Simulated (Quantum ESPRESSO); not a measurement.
Entries from a set of simulations; values are calculated unless marked as measured.

```
! title: LiF (Griceite): phonons by linear response
! method: DFT PBE, scalar-relativistic, plane waves, PseudoDojo norm-conserving pseudopotentials
! program: Quantum ESPRESSO 7.5
! settings of one run: cutoff 92 Ry, 12×12×12 k-mesh, fixed occupations, response threshold 1.00e-18, field response on, 4×4×4 q-mesh
! notes: These are harmonic frequencies at zero temperature: anharmonic shifts and linewidths and thermal expansion are left out.
! space group after relaxation: Fm-3m
! volume per atom: 8.37 Å³
! gap on the k-mesh: 8.90 eV
! highest optical zone-centre mode (no LO-TO term): 270.4 cm⁻¹
! highest mode moved by the LO-TO term: 622.6 cm⁻¹
! mean high-frequency dielectric constant: 2.04
! largest Born charge in size (third of the trace): 1.05 e
! mean static dielectric constant: 10.8
! q mesh: 4×4×4
! lowest mode on the q mesh (acoustic ones at the zone centre apart): 131.3 cm⁻¹
! zero-point energy per atom: 57.1 meV
! heat capacity at 300 K: 20.7 J/(mol atoms K)
! vibrational entropy at 300 K: 19.1 J/(mol atoms K)
! imaginary modes on the q mesh: none
CELL_PARAMETERS angstrom
-2.03065 0.00000 2.03065
0.00000 2.03065 2.03065
-2.03065 2.03065 0.00000
ATOMIC_POSITIONS crystal
Li 0.00000 0.00000 0.00000
F 0.50000 0.50000 0.50000
```

Wall times in the study that this comes from, which may hold more runs than are used here (PBE, LiF, 2 atoms), on shared hosts:

| program | run | k-mesh | cutoff | q-mesh | hardware | runs | wall time |
| --- | --- | --- | --- | --- | --- | --- | --- |
| Quantum ESPRESSO's pw.x | SCF | 8×8×8 | 92 Ry | – | 4 MPI ranks of Intel Xeon Platinum 8375C at 2.90GHz (Ice Lake) | 1 | 2.8 s |
| Quantum ESPRESSO's pw.x | cell relaxation | 10×10×10 | 110 Ry | – | 4 MPI ranks of Intel Xeon Platinum 8375C at 2.90GHz (Ice Lake) | 1 | 12 s |
| Quantum ESPRESSO's pw.x | SCF | 12×12×12 | 92 Ry | – | 4 MPI ranks of Intel Xeon Platinum 8375C at 2.90GHz (Ice Lake) | 4 | 4.6 to 9.8 s each |
| Quantum ESPRESSO's ph.x | phonons by linear response | 12×12×12 | 92 Ry | 4×4×4 | 4 MPI ranks of Intel Xeon Platinum 8375C at 2.90GHz (Ice Lake) | 1 | 21 min |
| Quantum ESPRESSO's q2r.x | real-space force constants | 12×12×12 | 92 Ry | 4×4×4 | 1 thread of Intel Xeon Platinum 8375C at 2.90GHz (Ice Lake) | 1 | 0.7 s |
| Quantum ESPRESSO's matdyn.x | phonon dispersion | 12×12×12 | 92 Ry | 4×4×4 | 1 thread of Intel Xeon Platinum 8375C at 2.90GHz (Ice Lake) | 2 | 0.66 to 0.72 s each |
| Quantum ESPRESSO's matdyn.x | phonon density of states | 12×12×12 | 92 Ry | 4×4×4 | 1 thread of Intel Xeon Platinum 8375C at 2.90GHz (Ice Lake) | 1 | 12 s |
| Quantum ESPRESSO's dynmat.x | zone-centre modes, IR and Raman | 12×12×12 | 92 Ry | – | 1 thread of Intel Xeon Platinum 8375C at 2.90GHz (Ice Lake) | 4 | 0.63 to 0.66 s each |
| Quantum ESPRESSO's ph.x | phonons by linear response | 12×12×12 | 92 Ry | – | 4 MPI ranks of Intel Xeon Platinum 8375C at 2.90GHz (Ice Lake) | 2 | 75 to 84 s each |

Each time is that of one step. Some steps read the files of earlier runs, which need not all be listed here.

[Host names and launcher messages were left out of these logs when they were recorded.]

[Logs are printed without paths, hosts, clocks, repeated set-up lines and the standing remarks that a program may print on its own settings, such as how far it seeks lower states.]

[Hosts, paths, dates, database ids (printed as entryN), source tags and the programs' standing remarks are cut or masked in the printed files.]
